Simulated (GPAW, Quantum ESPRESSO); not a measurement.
# Core-hole calculation of the O K edge in LiMnO2 (C2/m), part 2 of 3

What does one-electron theory with a core hole give for the O K edge of LiMnO2 (C2/m)?

GPAW 26.7.0; X-ray absorption from dipole matrix elements to empty bands, plane-wave PAW LDA+U.

So far. Step 2 (Ground state of the crystal): The mesh shows a gap of 2.13 eV, so the hole is first treated in a charged cell, without the excited electron. Step 3 (Spectrum without a core hole, O atom 3): Main maxima below 24 eV (height): 0.3 eV (1.33), 2.3 eV (1.41) and 10.5 eV (2.39). A K edge sees empty p states; the first features are O p mixed into the empty d states of the Mn neighbours, and the broad ones above probably into the cations' higher empty bands.

### 4. Supercell without a hole, the energy reference

Level of this step: plane-wave PAW DFT, LDA+U, self-consistent field (GPAW).

The photon energy needs a difference of total energies, so the cell and mesh of the coming hole run are first run without a hole.

The input, scf.py:

```python
import numpy as np
from ase import Atoms
from ase.parallel import parprint, paropen
from gpaw import GPAW, PW, FermiDirac, Mixer, MixerDif, setup_paths
from gpaw.test import gen
setup_paths.insert(0, '.')
gen('O', name='nch1s', xcname='LDA', corehole=(1, 0, 0), write_xml=True)
from gpaw.mpi import world
world.barrier()

atoms = Atoms('Mn8O16Li8',
    cell=[[-0.35268205, 4.21481173, -4.80625565],
     [5.08805926, -1.40493724, -4.80625565],
     [-5.79342335, -1.40493724, -4.80625565]],
    scaled_positions=[[0, 0, 0],
     [0, 0.5, 0.5],
     [0.5, 0.25, 0.25],
     [0.5, 0.75, 0.75],
     [0.75, 0.875, 0.375],
     [0.75, 0.375, 0.875],
     [0.25, 0.125, 0.625],
     [0.25, 0.625, 0.125],
     [0.80844134, 0.15791713, 0.2674069],
     [0.80844134, 0.65791713, 0.7674069],
     [0.30844134, 0.40791713, 0.5174069],
     [0.30844134, 0.90791713, 0.0174069],
     [0.55844134, 0.53291713, 0.1424069],
     [0.55844134, 0.03291713, 0.6424069],
     [0.05844134, 0.78291713, 0.3924069],
     [0.05844134, 0.28291713, 0.8924069],
     [0.94155866, 0.21708287, 0.6075931],
     [0.94155866, 0.71708287, 0.1075931],
     [0.44155866, 0.46708287, 0.8575931],
     [0.44155866, 0.96708287, 0.3575931],
     [0.69155866, 0.59208287, 0.4825931],
     [0.69155866, 0.09208287, 0.9825931],
     [0.19155865, 0.84208287, 0.7325931],
     [0.19155865, 0.34208287, 0.2325931],
     [0.875, 0.9375, 0.6875],
     [0.875, 0.4375, 0.1875],
     [0.375, 0.1875, 0.9375],
     [0.375, 0.6875, 0.4375],
     [0.625, 0.8125, 0.0625],
     [0.625, 0.3125, 0.5625],
     [0.125, 0.0625, 0.3125],
     [0.125, 0.5625, 0.8125]],
    magmoms=[4.0, 4.0, 4.0, 4.0, -4.0, -4.0, -4.0, -4.0, 0.0, 0.0, 0.0, 0.0, 0.0, 0.0, 0.0, 0.0, 0.0, 0.0, 0.0, 0.0, 0.0, 0.0, 0.0, 0.0, 0.0, 0.0, 0.0, 0.0, 0.0, 0.0, 0.0, 0.0],
    pbc=True)
atoms.calc = calc = GPAW(legacy_gpaw=True, mode=PW(500, force_complex_dtype=True), xc='LDA', setups={'Mn': ':d,4', 8: 'nch1s'},
    kpts={'size': (3, 2, 2), 'gamma': True}, occupations=FermiDirac(0.02),
    charge=0, mixer=MixerDif(0.05, 8, 50), maxiter=150,
    convergence={'density': 0.0001, 'eigenstates': 1e-6}, txt='scf.txt')
energy = atoms.get_potential_energy() + calc.get_reference_energy()
ef = calc.get_fermi_level()
out = dict(energy=energy, fermi=ef, forces=atoms.get_forces().tolist(), magmoms=atoms.get_magnetic_moments().tolist())
parprint(f'all-electron energy {energy:.4f} eV, Fermi level {ef:.4f} eV')
ev = np.array([[calc.get_eigenvalues(k, s) for k in range(len(calc.get_ibz_k_points()))] for s in range(calc.get_number_of_spins())])
out['homo'], out['lumo'], out['counts'] = ev[ev < ef].max(), ev[ev > ef].min(), sorted(set((ev < ef).sum((0, 2)).tolist()))
out['filled'] = (ev[:, 0] < ef).sum(1).tolist()
import json
with paropen('out.json', 'w') as f:
    json.dump(out, f)
```

Run with:

```bash
> OMP_NUM_THREADS=1 mpirun -n 4 gpaw python scf.py
```

Numbers of over 12 decimals in the logs are rounded to 6 here.

The program printed:

```text
Input parameters:
  convergence: {density: 0.0001,
                eigenstates: 1e-06}
  kpts: {gamma: True,
         size: (3, 2, 2)}
  maxiter: 150
  mixer: {backend: pulay,
          beta: 0.05,
          method: difference,
          nmaxold: 8,
          weight: 50}
  mode: {ecut: 500.0,
         force_complex_dtype: True,
         name: pw}
  occupations: {fixmagmom: False,
                name: fermi-dirac,
[...]
2s(2) :    -0.872866     1.079797
*s    :     0.127134
2p(4) :    -0.337925     0.876472
*p    :     0.662075
*d    :     0.000000
--------------------------------

Diagonalizing with gridspacing h=0.050

state   all-electron     PAW
-------------------------------
2s:      -0.872866    -0.873954
2p:      -0.337925    -0.341740
*d:                    0.050276
*f:                    0.077289
-------------------------------
all-electron energy -285924.8926 eV, Fermi level 5.5922 eV
[key lines of the parts left out:]
Converged after 17 iterations.
Dipole moment: (0.000059, 0.000009, 0.000031) |e|*Ang
Free energy:   -237.717383
Fermi level: 5.59221
```

Reference energy: -285924.893 eV with the cores included.

### 5. Spectrum with FCH, O atom 3

The holes are 6.4 Å apart. In GPAW the data set carries the hole's charge, so charge=0 means a charged cell and charge=-1 a neutral one. The excited electron is left out and a uniform background balances the charge. After the field has converged, empty bands are computed with the density fixed and the dipole matrix elements are summed.

The input, xas.py:

```python
import numpy as np
from ase import Atoms
from ase.parallel import parprint, paropen
from gpaw import GPAW, PW, FermiDirac, Mixer, MixerDif, setup_paths
from gpaw.test import gen
setup_paths.insert(0, '.')
gen('O', name='fch1s', xcname='LDA', corehole=(1, 0, 1), write_xml=True)
from gpaw.mpi import world
world.barrier()

atoms = Atoms('Mn8O16Li8',
    cell=[[-0.35268205, 4.21481173, -4.80625565],
     [5.08805926, -1.40493724, -4.80625565],
     [-5.79342335, -1.40493724, -4.80625565]],
    scaled_positions=[[0, 0, 0],
     [0, 0.5, 0.5],
     [0.5, 0.25, 0.25],
     [0.5, 0.75, 0.75],
     [0.75, 0.875, 0.375],
     [0.75, 0.375, 0.875],
     [0.25, 0.125, 0.625],
     [0.25, 0.625, 0.125],
     [0.80844134, 0.15791713, 0.2674069],
     [0.80844134, 0.65791713, 0.7674069],
     [0.30844134, 0.40791713, 0.5174069],
     [0.30844134, 0.90791713, 0.0174069],
     [0.55844134, 0.53291713, 0.1424069],
     [0.55844134, 0.03291713, 0.6424069],
     [0.05844134, 0.78291713, 0.3924069],
     [0.05844134, 0.28291713, 0.8924069],
     [0.94155866, 0.21708287, 0.6075931],
     [0.94155866, 0.71708287, 0.1075931],
     [0.44155866, 0.46708287, 0.8575931],
     [0.44155866, 0.96708287, 0.3575931],
     [0.69155866, 0.59208287, 0.4825931],
     [0.69155866, 0.09208287, 0.9825931],
     [0.19155865, 0.84208287, 0.7325931],
     [0.19155865, 0.34208287, 0.2325931],
     [0.875, 0.9375, 0.6875],
     [0.875, 0.4375, 0.1875],
     [0.375, 0.1875, 0.9375],
     [0.375, 0.6875, 0.4375],
     [0.625, 0.8125, 0.0625],
     [0.625, 0.3125, 0.5625],
     [0.125, 0.0625, 0.3125],
     [0.125, 0.5625, 0.8125]],
    magmoms=[4.0, 4.0, 4.0, 4.0, -4.0, -4.0, -4.0, -4.0, 0.0, 0.0, 0.0, 0.0, 0.0, 0.0, 0.0, 0.0, 0.0, 0.0, 0.0, 0.0, 0.0, 0.0, 0.0, 0.0, 0.0, 0.0, 0.0, 0.0, 0.0, 0.0, 0.0, 0.0],
    pbc=True)
atoms.calc = calc = GPAW(legacy_gpaw=True, mode=PW(500, force_complex_dtype=True), xc='LDA', setups={'Mn': ':d,4', 8: 'fch1s'},
    kpts={'size': (3, 2, 2), 'gamma': True}, occupations=FermiDirac(0.02),
    charge=0, mixer=MixerDif(0.05, 8, 50), maxiter=150,
    convergence={'density': 0.0001, 'eigenstates': 1e-6}, txt='scf.txt')
energy = atoms.get_potential_energy() + calc.get_reference_energy()
ef = calc.get_fermi_level()
out = dict(energy=energy, fermi=ef, forces=atoms.get_forces().tolist(), magmoms=atoms.get_magnetic_moments().tolist())
parprint(f'all-electron energy {energy:.4f} eV, Fermi level {ef:.4f} eV')
ev = np.array([[calc.get_eigenvalues(k, s) for k in range(len(calc.get_ibz_k_points()))] for s in range(calc.get_number_of_spins())])
out['homo'], out['lumo'], out['counts'] = ev[ev < ef].max(), ev[ev > ef].min(), sorted(set((ev < ef).sum((0, 2)).tolist()))
out['filled'] = (ev[:, 0] < ef).sum(1).tolist()

from ase.units import Ha
from gpaw.xas import dipole_matrix_elements
nb = int(calc.get_number_of_electrons() / 2) + 217
top, nb = nb, nb + 8 + nb // 12
nscf = calc.fixed_density(kpts={'size': (3, 3, 3), 'gamma': True}, nbands=nb,
    convergence={'bands': top, 'eigenstates': 5e-3}, maxiter=60, txt='nscf.txt')
cell = atoms.cell.array
ops = [cell.T @ U.T @ np.linalg.inv(cell.T) for U in nscf.wfs.kd.symmetry.op_scc]
filled = [112, 112]  # bands filled in the ground state, by spin
E = np.arange(-6, 34, 0.1)
fwhm = np.interp(E, [4, 25], [0.9, 3.5])
Y, X, zero, highest = 0, 0, 1e9, 1e9
for spin in range(nscf.get_number_of_spins()):
    wfs = nscf.wfs
    mine = wfs.bd.get_slice()  # this rank's bands
    A = dipole_matrix_elements(wfs.setups[8])
    eps = np.zeros((wfs.kd.nibzkpts, nb))
    d = np.zeros((3, A.shape[1], wfs.kd.nibzkpts, nb), complex)
    for kpt in wfs.kpt_u:
        if kpt.s == spin and 8 in kpt.P_ani:
            eps[kpt.k, mine] = kpt.eps_n * Ha
            d[:, :, kpt.k, mine] = (kpt.weight * wfs.nspins / 2) ** 0.5 * np.inner(A, kpt.P_ani[8])
    world.sum(eps)
    world.sum(d)
    T = np.einsum('amkn,bmkn->abkn', d, d.conj()).real
    T = sum(np.einsum('ai,ijkn,bj->abkn', R, T, R) for R in ops) / len(ops)
    empty = np.ones_like(eps, bool) & (np.arange(nb) >= filled[spin])
    zero, highest = min(zero, eps[empty].min()), min(highest, eps[:, top - 1].min())
    lines = [(eps, T, empty)] if spin == 0 else lines + [(eps, T, empty)]
for eps, T, empty in lines:
    f = np.einsum('aakn->akn', T).reshape(3, -1)
    x = eps.ravel() - zero
    w = np.interp(x, E, fwhm) / 2.35482
    g = np.exp(-0.5 * ((E[:, None] - x) / w) ** 2) / (w * (2 * np.pi) ** 0.5)
    Y = Y + (f * empty.ravel()) @ g.T
    X = X + (f * ~empty.ravel()) @ g.T
out.update(E=E.round(2).tolist(), xas=Y.tolist(), xes=X.tolist(), zero=zero, valid=highest - zero, nk=len(eps), nb=nb)
for i in range(0, len(E), 10):
    parprint(f'{E[i]:7.2f}', *(f'{v:10.3e}' for v in Y[:, i]))
import json
with paropen('out.json', 'w') as f:
    json.dump(out, f)
```

Run with:

```bash
> OMP_NUM_THREADS=1 mpirun -n 4 gpaw python xas.py
```

The program printed:

```text
Input parameters:
  convergence: {density: 0.0001,
                eigenstates: 1e-06}
  kpts: {gamma: True,
         size: (3, 2, 2)}
  maxiter: 150
  mixer: {backend: pulay,
          beta: 0.05,
          method: difference,
          nmaxold: 8,
          weight: 50}
  mode: {ecut: 500.0,
         force_complex_dtype: True,
         name: pw}
  occupations: {fixmagmom: False,
                name: fermi-dirac,
                width: 0.02}
  setups: {8: fch1s,
           Mn: :d,4}

Initialize ...

[... PAW data sets ...]

Reference energy: -285136.508526  # eV

Spin-polarized calculation.
Initial magnetic moment: 0.000000

[... convergence settings ...]
Symmetries present (total): 1
  [... symmetry matrices ...]

12 k-points: 3 x 2 x 2 Monkhorst-Pack grid + [0.000000,1/4,1/4]
8 k-points in the irreducible part of the Brillouin zone
       k-points in crystal coordinates                weights
   0:     0.00000000    0.00000000    0.00000000          1/12
   1:     0.00000000    0.00000000    0.50000000          1/12
   2:     0.00000000    0.50000000    0.00000000          1/12
   3:     0.00000000    0.50000000    0.50000000          1/12
   4:     0.33333333    0.00000000    0.00000000          2/12
   5:     0.33333333    0.00000000    0.50000000          2/12
   6:     0.33333333    0.50000000    0.00000000          2/12
   7:     0.33333333    0.50000000    0.50000000          2/12

Wave functions: Plane wave expansion
  Cutoff energy: 500.000 eV
  Number of coefficients (min, max): 7436, 7486
  Pulay-stress correction: 0.000000 eV/Ang^3 (de/decut=0.000000)
  Using FFTW library
  Wavefunction extrapolation:
    Improved wavefunction reuse through dual PAW basis

Occupation numbers: Fermi-Dirac:
  width: 0.0200  # eV

Eigensolver
   Davidson(niter=2)

Densities:
  Coarse grid: 35*40*40 grid
  Fine grid: 70*80*80 grid
  Total Charge: 1.000000

Density mixing:
  Method: difference
  Backend: pulay
  Linear mixing parameter: 0.05
  old densities: 8
  Width of damping distribution: 1.1
  Damping of long wavelength oscillations: 50

[... Hamiltonian set-up ...]
Number of atoms: 32
Number of atomic orbitals: 200
Number of bands in calculation: 139
Number of valence electrons: 224
Bands to converge: occupied

... initialized

Initializing position-dependent things.

Density initialized from atomic densities
Creating initial wave functions:
  139 bands from LCAO basis set

                     Mn

                  Li

                      O
              Mn     Mn    Mn
             O      Mn    O
                   O     Li     O
          LO    O Li   LiO    OLi
         O      Li    O
               O            O
              Mn    On     Mn
                   O

                       Li

Atomic positions and initial magnetic moments

Positions:
   0 Mn     0.000000    0.000000    0.000000    ( 0.0000,  0.0000,  4.0000)
   1 Mn    -0.352682   -1.404937   -4.806256    ( 0.0000,  0.0000,  4.0000)
   2 Mn    -0.352682    1.404937   -4.806256    ( 0.0000,  0.0000,  4.0000)
   3 Mn    -0.705364    0.000000   -9.612511    ( 0.0000,  0.0000,  4.0000)
   4 Mn     2.015007    1.404937   -9.612511    ( 0.0000,  0.0000, -4.0000)
   5 Mn    -3.425735    1.404937   -9.612511    ( 0.0000,  0.0000, -4.0000)
   6 Mn    -3.073053    0.000000   -4.806256    ( 0.0000,  0.0000, -4.0000)
[...]
29 Li    -1.889208    1.404937   -7.209383    ( 0.0000,  0.0000,  0.0000)
  30 Li    -1.536526    0.000000   -2.403128    ( 0.0000,  0.0000,  0.0000)
  31 Li    -1.889208   -1.404937   -7.209383    ( 0.0000,  0.0000,  0.0000)

Unit cell:
           periodic     x           y           z      points  spacing
  1. axis:    yes   -0.352682    4.214812   -4.806256    35     0.1541
  2. axis:    yes    5.088059   -1.404937   -4.806256    40     0.1629
  3. axis:    yes   -5.793423   -1.404937   -4.806256    40     0.1707

[...]
5 Mn ( 0.000000,  0.000000, -3.719090)
   6 Mn ( 0.000000,  0.000000, -3.718987)
   7 Mn ( 0.000000,  0.000000, -3.721272)
   8 O  ( 0.000000,  0.000000, -0.153974)
   9 O  ( 0.000000,  0.000000, -0.036652)
  10 O  ( 0.000000,  0.000000, -0.038332)
  11 O  ( 0.000000,  0.000000, -0.037672)
  12 O  ( 0.000000,  0.000000,  0.036893)
  13 O  ( 0.000000,  0.000000,  0.033677)
  14 O  ( 0.000000,  0.000000,  0.033769)
[...]
21 O  ( 0.000000,  0.000000, -0.040159)
  22 O  ( 0.000000,  0.000000, -0.040613)
  23 O  ( 0.000000,  0.000000, -0.036056)
  24 Li ( 0.000000,  0.000000,  0.000012)
  25 Li ( 0.000000,  0.000000,  0.001443)
  26 Li ( 0.000000,  0.000000,  0.000294)
  27 Li ( 0.000000,  0.000000, -0.000090)
  28 Li ( 0.000000,  0.000000, -0.000521)
  29 Li ( 0.000000,  0.000000,  0.002692)
  30 Li ( 0.000000,  0.000000,  0.002862)
  31 Li ( 0.000000,  0.000000, -0.000294)

Energy contributions relative to reference atoms: (reference = -285136.508526)

Kinetic:       +217.200690
Potential:     -222.294080
External:        +0.000000
XC:            -264.784002
Entropy (-ST):   +0.000000
Local:           +0.481423
SIC:             +0.000000
--------------------------
Free energy:   -269.395968
Extrapolated:  -269.395968

Spin contamination: 17.500087 electrons
Showing only first 2 kpts
                      Up                     Down
 Kpt  Band  Eigenvalues  Occupancy  Eigenvalues  Occupancy
  0   110      4.36912    1.00000      4.34458    1.00000
  0   111      4.46012    1.00000      4.54185    1.00000
  0   112      6.21088    0.00000      6.87770    0.00000
  0   113      6.35783    0.00000      6.94475    0.00000

  1   110      4.31483    1.00000      4.31927    1.00000
  1   111      4.40735    1.00000      4.39456    1.00000
  1   112      6.24823    0.00000      7.00567    0.00000
  1   113      6.46299    0.00000      7.14479    0.00000

Fermi level: 5.42513

Gap: 1.510 eV
Transition (v -> c):
  (s=1, k=7, n=111, [0.33, 0.50, 0.50]) -> (s=0, k=3, n=112, [0.00, 0.50, 0.50])
Direct/indirect transitions are different
Direct gap: 1.635 eV
Transition at: (s=1->0, k=7, n=111, [0.33, 0.50, 0.50])

Forces in eV/Ang:
  0 Mn    0.92100    2.36050    1.61266
  1 Mn   -0.05846   -0.38028   -0.16126
  2 Mn    0.89167   -2.25452    1.52791
  3 Mn   -0.08337    0.27582    0.02583
  4 Mn   -1.45543    0.02321    0.69251
  5 Mn    0.36675   -0.08038    0.07020
  6 Mn   -0.09537   -0.12130    0.03602
[...]
29 Li   -0.34464   -0.49589   -0.48962
 30 Li   -0.34712    0.44914   -0.43256
 31 Li   -0.02050   -0.02266   -0.01856
Scalar-relativistic atomic LDA calculation for O (Oxygen, Z=8)
Core hole in 1s state (1s occupation: 1.0)
300 radial gridpoints.
|------------------------------------------------|
|------------------------------------------------|
[... the atom generator's iteration count ...]

Energy contributions:
-------------------------
Kinetic:      +54.046737
XC:            -5.876031
Potential:   -102.458324
-------------------------
Total:        -54.287618

state      eigenvalue         ekin         rmax
-----------------------------------------------
1s^1.0 :   -21.731873    30.611423        0.127
2s^2.0 :    -1.594915     4.066245        0.801
2p^4.0 :    -1.067100     3.825706        0.682
-----------------------------------------------
(units: Bohr and Hartree)

Generating PAW setup
Kinetic energy of the core from tauc = 30.636371
Cutoffs:
rc(s)=1.300
rc(p)=1.130
rc(d)=1.170
rc(vbar)=1.300
rc(comp)=1.260
rc(nct)=1.300

Kinetic energy of the core states: 30.611423
Charge: 1.0
Core electrons: 1.0
Valence electrons: 6.0
Pseudo-core charge: 0.000198
Shape function alpha=6.299
Pseudo-electron charge 5.280306
state    eigenvalue         norm
--------------------------------
2s(2) :    -1.594915     1.065643
*s    :    -0.594915
2p(4) :    -1.067100     0.787205
*p    :    -0.067100
*d    :     0.000000
--------------------------------

Diagonalizing with gridspacing h=0.050

state   all-electron     PAW
-------------------------------
2s:      -1.594915    -1.596334
2p:      -1.067100    -1.073375
*d:                   -0.060686
*f:                   -0.013559
-------------------------------
all-electron energy -285405.9045 eV, Fermi level 5.4251 eV
  -6.00  2.652e-59  1.908e-60  6.254e-59
  -5.00  6.860e-43  6.248e-44  1.657e-42
  -4.00  1.940e-29  2.491e-30  4.828e-29
  -3.00  6.048e-19  1.303e-19  1.563e-18
  -2.00  2.108e-11  9.661e-12  5.716e-11
  -1.00  8.397e-07  1.035e-06  2.421e-06
  -0.00  4.069e-05  1.509e-04  1.240e-04
[...]
31.00  1.358e-04  1.845e-04  1.228e-04
  32.00  1.149e-04  1.666e-04  9.831e-05
  33.00  9.720e-05  1.348e-04  8.784e-05
[key lines of the parts left out:]
Converged after 30 iterations.
Dipole moment: (-0.153819, 0.467089, 0.288225) |e|*Ang
```

The O K spectrum, O atom 3, full core hole (charged cell) (energy from the lowest empty level; intensity scaled to a mean of 1 over the first 20 eV; polarised curves are means over the symmetry-equivalent atoms):

```
E (eV)  isotropic  ε ∥ x  ε ∥ y  ε ∥ z
 -2.00       0.00   0.00   0.00   0.00
 -1.25       0.00   0.00   0.00   0.00
 -0.50       0.22   0.11   0.23   0.32
  0.25       0.93   0.33   1.50   0.95
  1.00       0.42   0.34   0.50   0.41
  1.75       0.96   1.25   0.72   0.91
  2.50       1.20   1.57   1.01   1.02
  3.25       0.93   0.78   1.26   0.77
  4.00       0.18   0.15   0.24   0.15
  4.75       0.13   0.21   0.08   0.09
  5.50       0.65   0.87   0.49   0.59
  6.25       1.59   1.91   1.34   1.54
  7.00       2.02   2.36   1.71   1.98
  7.75       2.03   2.36   1.76   1.96
  8.50       2.02   2.24   1.86   1.96
  9.25       2.10   1.77   2.42   2.09
 10.00       2.23   1.50   2.96   2.24
 10.75       1.95   1.37   2.60   1.90
 11.50       1.39   1.11   1.73   1.32
 12.25       0.95   0.79   1.08   0.97
 13.00       0.72   0.56   0.74   0.87
 13.75       0.62   0.45   0.53   0.89
 14.50       0.58   0.43   0.44   0.87
 15.25       0.53   0.43   0.46   0.70
 16.00       0.48   0.42   0.50   0.51
 16.75       0.46   0.40   0.57   0.42
 17.50       0.48   0.36   0.66   0.41
 18.25       0.48   0.33   0.69   0.42
 19.00       0.44   0.31   0.62   0.40
 19.75       0.39   0.31   0.50   0.38
 20.50       0.38   0.34   0.42   0.36
 21.25       0.40   0.42   0.41   0.38
 22.00       0.47   0.54   0.44   0.43
 22.75       0.55   0.67   0.48   0.51
 23.50       0.63   0.79   0.50   0.58
 24.25       0.67   0.88   0.50   0.64
 25.00       0.71   0.96   0.49   0.68
 25.75       0.78   1.08   0.48   0.76
 26.50       0.90   1.25   0.53   0.91
 27.25       1.06   1.43   0.64   1.12
 28.00       1.23   1.54   0.82   1.32
 28.75       1.34   1.53   1.06   1.41
 29.50       1.36   1.42   1.30   1.36
 30.25       1.30   1.26   1.46   1.19
 31.00       1.20   1.10   1.50   1.00
 31.75       1.07   0.97   1.40   0.84
```

Main maxima below 24 eV (height): 0.2 eV (0.94), 2.8 eV (1.24) and 10.0 eV (2.23). 

The hole costs E(hole) − E(ground) = 518.99 eV, and the lowest empty level of the hole cell on the spectrum's mesh lies at 6.20 eV, which puts the zero at 525.19 eV.

(Part 2 of 3 ends here.)

[Banner, clock and machine lines of the logs are left out without a mark of their own.]

[Logs are printed without paths, hosts, clocks, repeated set-up lines and the standing remarks that a program may print on its own settings, such as how far it seeks lower states.]

[Hosts, paths, dates, database ids (printed as entryN), source tags and the programs' standing remarks are cut or masked in the printed files.]

[Lists of maxima count a maximum above −3 eV only where it reaches 4 % of the highest in the window and stands out from its surroundings by 2 % of it (1.5 % where it reaches 55 %); shoulders and weaker maxima are passed over, and of the rest the first, up to two pre-edge ones and the few strongest are named.]

[This study's Quantum ESPRESSO runs used version 7.5.]
